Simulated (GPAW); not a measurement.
## How SnS2 (Berndtite-2T) absorbs and reflects light

Aim: the dielectric function of SnS2 (Berndtite-2T), and the optical constants that follow from it. The cell comes from an older database entry, whose edges can differ from later determinations, mostly by under a per cent.

Calculated with GPAW 26.7.0; DFT, PBE, plane-wave PAW (GPAW data sets), scalar-relativistic, RPA, optical limit.

The database entry behind the starting cell differs from later determinations by our own check (c about 0.5 % short), so it need not match the best structure at ambient conditions.

## Step 1: Starting point

It takes space group P-3m1 (No. 164, trigonal). The conventional cell has a = 3.639 Å, b = 3.639 Å, c = 5.868 Å, α = 90.00°, β = 90.00°, γ = 120.00°. Nearest to Sn lie 6 S at 2.56 Å. Nearest to S lie 3 Sn at 2.56 Å. Farther neighbours and most contacts between anions are not listed.

As a file:

```cif
data_structure
_symmetry_space_group_name_H-M 'P-3m1'
_symmetry_Int_Tables_number 164
_cell_length_a 3.6390
_cell_length_b 3.6390
_cell_length_c 5.8680
_cell_angle_alpha 90.000
_cell_angle_beta 90.000
_cell_angle_gamma 120.000
_cell_volume 67.30
loop_
_atom_site_label
_atom_site_type_symbol
_atom_site_symmetry_multiplicity
_atom_site_Wyckoff_symbol
_atom_site_fract_x
_atom_site_fract_y
_atom_site_fract_z
_atom_site_occupancy
Sn1 Sn 1 a 0.00000 0.00000 0.00000 1
S1 S 2 d 0.66667 0.33333 0.75000 1
```

## Step 2: Bands for the response

The response needs many more empty bands than the density does.

This step: DFT, PBE, plane-wave PAW (GPAW data sets), scalar-relativistic, bands at fixed density (GPAW 26.7.0).

File nscf.py:

```python
from ase.dft.bandgap import bandgap
from gpaw import GPAW, FermiDirac

calc = GPAW('gs.gpw').fixed_density(kpts={'size': (12, 12, 5), 'gamma': True}, nbands=69, convergence={'bands': 63},
                                    occupations=FermiDirac(0.001), txt='nscf.txt')
print('gap (eV)', bandgap(calc, output=None)[0])
print('direct gap (eV)', bandgap(calc, direct=True, output=None)[0])
print('top band over the Fermi level (eV)', min(calc.get_eigenvalues(kpt=k)[62] for k in range(len(calc.get_ibz_k_points()))) - calc.get_fermi_level())
calc.write('full.gpw', mode='all')
```

The run is started by

```sh
$ OMP_NUM_THREADS=1 python nscf.py
```

Numbers of over 12 decimals in the logs are rounded to 6 here.

The log of the run:

```text
Diagonalizing LCAO Hamiltonian
Converting LCAO to pw mode
convergence criteria:
- Maximum integral of absolute [eigenst]ate change: 4e-08 eV^2 / valence electron
maximum number of iterations: 150

SCF iterations
|iter     |      energy | eigst |  dens |
|iter:   1||             | +3.83 |       |
|iter:   2||             | +2.60 |       |
|iter:   3||             | +1.43 |       |
|iter:   4||             | +0.31 |       |
|iter:   5||             | -0.47 |       |
|iter:   6||             | -1.09 |       |
|iter:   7||             | -1.65 |       |
|iter:   8||             | -2.28 |       |
|iter:   9||             | -2.88 |       |
|iter:  10||             | -3.53 |       |
|iter:  11||             | -4.14 |       |
|iter:  12||             | -4.66 |       |
|iter:  13||             | -5.08 |       |
|iter:  14||             | -5.48 |       |
|iter:  15||             | -5.88 |       |
|iter:  16||             | -6.27 |       |
|iter:  17||             | -6.63 |       |
|iter:  18||             | -6.95 |       |
|iter:  19||             | -7.23 |       |
|iter:  20||             | -7.46c|       |
SCF steps: 20
  __  _  _
 | _ |_)|_||  |
 |__||  | ||/\| - 26.7.0

Versions:
  Python: 3.12.14
  ASE:    3.29.0
  Numpy:  2.5.5
  Scipy:  1.18.1
  Libxc:  7.0.0

Input parameters:
  mode=PW(ecut=500.0),
  convergence={'bands': 63},
  gpts=array([20, 20, 32]),
  kpts=MonkhorstPack(size=(12, 12, 5), gamma=True),
  maxiter=150,
  nbands=69,
  occupations=Occupations(name='fermi-dirac', width=0.001, fixmagmom=False),
  parallel={},
  xc=XC(name='PBE')

--- standard output ---
gap (eV) 1.465566
direct gap (eV) 1.958815
top band over the Fermi level (eV) 38.698703
```

The job ended after 3.8 min (1 thread of Arm Neoverse V2, shared host; peak memory 0.33 GiB).

Read-outs, printed or worked out from the files:

* gap on the k-mesh: 1.466 eV
* direct gap on the mesh: 1.959 eV

## Step 3: Dielectric function, RPA

Local fields let the induced charge screen the field inside the cell, which as a rule lowers ε, most along directions where the density is uneven.

This step: DFT, PBE, plane-wave PAW (GPAW data sets), scalar-relativistic, RPA, optical limit (GPAW 26.7.0).

File df.py:

```python
from gpaw.response.df import DielectricFunction

df = DielectricFunction('full.gpw', frequencies={'type': 'nonlinear', 'domega0': 0.03, 'omega2': 8},
                        ecut=50,
                        eta=0.15,
                        nbands=63,
                        txt='df.txt')
for direction in ['x', 'z']:
    df.get_dielectric_function(xc='RPA', direction=direction, filename=f'df_{direction}.csv')
```

The run is started by

```sh
$ OMP_NUM_THREADS=1 python df.py
```

The log of the run:

```text
Using integrator: PointIntegrator
NonLinearFrequencyDescriptor(from 0.000 to 63.696 eV, 495 points)
Nonperiodic BCs:  [False False False]
Using integrator: PointIntegrator
NonLinearFrequencyDescriptor(from 0.000 to 63.696 eV, 495 points)
Nonperiodic BCs:  [False False False]

Calculating chi0 body with:
    Ground state adapter containing:
    Number of spins: 1
    Number of kpoints: 720
    Number of irreducible kpoints: 81
    Number of completely occupied states: 13
    Number of partially occupied states: 13

    Linear response parametrization:
    q_c: [0.0, 0.0, 0.0]
    Number of frequency points: 495
    Planewave cutoff: 50.0
    Number of bands: 63
    Number of planewaves: 55
    Broadening (eta): 0.15

Integrating chi0 body.

Symmetries of q_c:
    Direct symmetries (Uq -> q): 12
    Indirect symmetries (TUq -> q): 0
In total 12 allowed symmetries.

81 groups of equivalent kpoints. 88.75% reduction.

Integral kind: spectral function

Calculating chi0 optical extensions with:
    Ground state adapter containing:
    Number of spins: 1
    Number of kpoints: 720
    Number of irreducible kpoints: 81
    Number of completely occupied states: 13
    Number of partially occupied states: 13

    Linear response parametrization:
    Number of frequency points: 495
    Planewave cutoff: 50.0
    Number of bands: 63
    Number of planewaves: 55
    Broadening (eta): 0.15
Integrating chi0 head and wings.

Symmetries of q_c:
    Direct symmetries (Uq -> q): 12
    Indirect symmetries (TUq -> q): 0
In total 12 allowed symmetries.

81 groups of equivalent kpoints. 88.75% reduction.

Integral kind: spectral function wings
```

It took 24 s on 1 thread; peak memory 0.3 GiB.

Numbers from this step:

| Item | Value |
| --- | --- |
| electronic dielectric constant ε∞, mean over x, y and z (by symmetry where fewer were run) | 7.233 |
| main peak of Im epsilon, first axis | 5.510 eV |

Values under the direct gap are tails of Lorentzian lines. The Im ε by photon energy; read off at these points:

```
photon energy (eV)   E ∥ x   E ∥ z
             0.000       0       0
             0.250  0.0262  0.0235
             0.500  0.0541  0.0496
             0.750  0.0860  0.0816
             1.000   0.126   0.126
             1.250   0.179   0.194
             1.500   0.266   0.320
             1.750   0.461   0.633
             2.000   0.993    1.67
             2.250    1.72    4.44
             2.432    2.18    5.49
             2.500    2.58    5.28
             2.750    3.19    4.61
             3.000    3.84    3.79
             3.250    4.37    2.61
             3.500    4.91    1.92
             3.750    6.89    1.59
             4.000    10.1    1.20
             4.250    10.1   0.918
             4.500    10.4    1.14
             4.750    12.1    1.49
             4.887    12.6    1.96
             5.000    12.0    2.32
             5.250    10.6    2.77
             5.500    13.6    4.39
             5.750    11.1    5.01
             6.000    8.76    4.91
             6.250    7.82    4.88
             6.500    7.58    4.66
             6.750    7.51    4.84
             7.000    6.39    5.01
             7.250    6.10    4.19
             7.500    5.07    3.81
             7.750    4.47    3.98
             8.000    3.46    4.04
             8.250    3.03    3.61
             8.500    3.12    3.46
             8.750    3.68    3.14
             9.000    3.85    3.93
             9.250    3.47    5.01
             9.500    3.25    5.75
             9.750    2.97    6.09
            10.000    2.61    5.95
            10.250    2.43    5.71
            10.500    2.20    5.15
            10.750    2.03    4.80
            11.000    1.82    3.95
            11.250    1.71    3.81
            11.500    1.70    3.86
            11.750    1.56    3.70
            12.000    1.43    3.35
            12.250    1.22    2.88
            12.500    1.14    2.92
            12.750    1.15    2.46
            13.000    1.06    2.06
            13.250    1.03    1.70
            13.500   0.989    1.56
            13.750    1.00    1.47
```

The Re ε by photon energy:

```
photon energy (eV)   E ∥ x   E ∥ z
               0.0    7.95    5.81
               0.5    8.03    5.89
               1.0    8.32    6.16
               1.5    8.92    6.81
               2.0   10.00    8.40
               2.5    10.8    5.43
               3.0    10.6    2.93
               3.5    11.1    3.18
               4.0    10.9    3.80
               4.5    7.86    5.13
               5.0    3.64    6.02
               5.5    2.21    6.54
               6.0   -1.72    4.40
               6.5   -1.17    3.40
               7.0   -2.15    2.52
               7.5   -2.46    2.38
               8.0   -2.23    2.10
               8.5  -0.801    2.17
               9.0   -1.29    3.63
               9.5   -1.46    2.58
              10.0   -1.52   0.900
              10.5   -1.45  -0.436
              11.0   -1.26   -1.08
              11.5   -1.05  -0.901
              12.0   -1.05   -1.52
              12.5  -0.749   -1.40
              13.0  -0.628   -1.62
              13.5  -0.471   -1.22
```

The Im ε, E ∥ x has structure finer than the step of the table below, so its rows give means over 0.5 eV, whole bins alone (the curve runs from 0 to 14.0 eV). Peaks (eV: height): without local fields 4.89: 14.2, 5.47: 16.2; with local fields 4.89: 12.6, 5.51: 13.7.

Values under the direct gap are tails of Lorentzian lines. Im ε, E ∥ x against photon energy; means over each step:

```
photon energy (eV)  without local fields  with local fields
               0.5                0.0630             0.0548
               1.0                 0.146              0.128
               1.5                 0.316              0.283
               2.0                  1.09               1.02
               2.5                  2.81               2.57
               3.0                  4.44               3.83
               3.5                  6.17               5.07
               4.0                  11.7               9.41
               4.5                  13.1               10.8
               5.0                  13.2               11.6
               5.5                  14.8               12.4
               6.0                  10.6               8.99
               6.5                  8.70               7.69
               7.0                  6.54               6.59
               7.5                  5.10               5.18
               8.0                  3.77               3.57
               8.5                  4.37               3.22
               9.0                  4.82               3.72
               9.5                  3.75               3.26
              10.0                  2.86               2.63
              10.5                  2.35               2.22
              11.0                  1.93               1.84
              11.5                  1.73               1.66
              12.0                  1.38               1.42
              12.5                  1.21               1.16
              13.0                  1.13               1.08
              13.5                  1.07               1.00
```

Values under the direct gap are tails of Lorentzian lines. The loss function −Im 1/ε at q → 0 by energy loss; read off at these points:

```
energy loss (eV)    E ∥ x    E ∥ z
             0.0        0        0
             0.5   8.4e-4  0.00143
             1.0  0.00181  0.00331
             1.5  0.00334  0.00688
             2.0  0.00983   0.0227
             2.5   0.0209   0.0921
             3.0   0.0304    0.165
             3.5   0.0333    0.139
             4.0   0.0456   0.0756
             4.5   0.0612   0.0414
             5.0   0.0762   0.0557
             5.5   0.0715   0.0707
             6.0    0.110    0.113
             6.5    0.129    0.140
             7.0    0.141    0.159
             7.5    0.160    0.189
             8.0    0.205    0.195
             8.5    0.300    0.208
             9.0    0.233    0.137
             9.5    0.256    0.145
            10.0    0.286    0.164
            10.5    0.317    0.193
            11.0    0.371    0.236
            11.5    0.427    0.246
            12.0    0.456    0.247
            12.5    0.612    0.278
            13.0    0.698    0.300
            13.5    0.824    0.397
```

Table of reflectivity at normal incidence by photon energy; read off at these points:

```
photon energy (eV)  E ∥ x (%)  E ∥ z (%)
             0.000       22.7       17.1
             0.250       22.7       17.2
             0.500       22.9       17.3
             0.750       23.1       17.6
             1.000       23.5       18.1
             1.250       24.1       18.8
             1.500       24.8       19.9
             1.750       25.9       21.7
             2.000       27.1       24.3
             2.250       28.1       27.4
             2.281       28.2       27.5
             2.500       29.3       25.4
             2.750       29.0       22.7
             3.000       29.9       19.1
             3.250       30.3       14.2
             3.500       31.7       11.9
             3.750       35.2       11.9
             4.000       37.7       11.6
             4.250       36.7       13.3
             4.500       36.9       15.7
             4.750       39.7       17.9
             4.934       41.1       19.5
             5.000       40.9       19.7
             5.250       37.8       21.2
             5.500       44.7       24.6
             5.665       47.1       25.4
             5.750       46.7       24.1
             6.000       44.7       23.6
             6.250       40.7       23.3
             6.500       41.2       22.5
             6.750       43.1       23.2
             7.000       43.7       24.2
             7.250       44.2       21.5
             7.500       44.9       19.4
             7.750       45.7       20.1
             7.847       46.3       20.4
             8.000       45.0       20.7
             8.250       37.9       18.7
             8.500       31.5       17.9
             8.750       30.9       16.3
             9.000       36.5       19.9
             9.250       36.4       23.8
             9.500       38.0       26.8
             9.750       40.4       29.5
             9.820       40.7       29.9
            10.000       39.8       30.7
            10.250       39.4       33.5
            10.500       40.4       33.5
            10.750       39.7       34.9
            11.000       39.9       34.9
            11.250       38.1       31.7
            11.500       37.0       33.5
            11.750       37.7       34.8
            12.000       39.4       38.5
            12.181       40.2       38.1
            12.250       40.1       37.6
            12.500       36.1       37.7
            12.750       34.4       43.2
            13.000       34.0       43.9
            13.250       32.2       45.2
            13.500       30.4       41.6
            13.750       28.8       43.2
```

At chosen wavelengths:

```
wavelength (nm)   n x    k x  R (%) x   1/α x   n z    k z  R (%) z   1/α z
           1550  2.86  0.016     23.2  7.6 µm  2.45  0.018     17.7  6.8 µm
           1064  2.91  0.027     23.9  3.1 µm  2.51  0.033     18.6  2.6 µm
            633  3.15  0.142     27.0  354 nm  2.88  0.247     23.8  204 nm
            450  3.25  0.491     29.0   73 nm  2.30  1.002     22.6   36 nm
            405  3.31  0.605     30.1   53 nm  1.90  0.879     17.2   37 nm
            308  3.56  1.451     37.8   17 nm  1.98  0.291     11.7   84 nm
            193  1.84  2.118     41.4  7.3 nm  2.16  1.088     22.7   14 nm
```

Below the direct gap, k and the depth come from the tails of the Lorentzian lines, not from transitions.

Rows near the edge hang on the gap, which this functional as a rule makes too small, and phonon-assisted absorption is left out.

At 1064 nm the birefringence n(z) − n(x) is -0.398: the crystal is uniaxial negative at this level.

## Step 4: What came out

| Quantity | Value |
| --- | --- |
| electronic dielectric constant ε∞, mean over x, y and z (by symmetry where fewer were run) (RPA) | 7.23 |
| main peak of Im epsilon, first axis | 5.51 eV |

What this shows: At this level (PBE, RPA) SnS2 has a mean ε∞ = 7.23 and n = 2.86 at 1550 nm (E ∥ x), and Im ε peaks at 5.5 eV (E ∥ x). On the mesh the gap is 1.47 eV and the least direct gap 1.96 eV, so on this mesh the band edges lie at different points. Local fields change the static value along x from 8.94 to 7.95 (-11 %). Distinct maxima of Im ε, read by a parabola through the highest points, lie at 4.90 eV (13), 5.51 eV (14) and 8.92 eV (4.0) for E ∥ x. The static values by axis are 7.95 (x), 5.81 (z). At 1064 nm the birefringence n(z) − n(x) is -0.398: the crystal is uniaxial negative at this level. Excitons and phonon-assisted transitions are missing; PBE gaps are as a rule too small, which pulls the onset down and ε∞ up. Spin-orbit coupling is left out although heavy atoms are present. The sum runs over mesh points, so small or evenly spaced maxima can still be ripples of the mesh.

[Machine, clock and banner lines and Python warnings are left out of the logs.]

[Logs are printed without paths, hosts, clocks, repeated set-up lines and the standing remarks that a program may print on its own settings, such as how far it seeks lower states.]

[Hosts, paths, dates, database ids (printed as entryN), source tags and the programs' standing remarks are cut or masked in the printed files.]
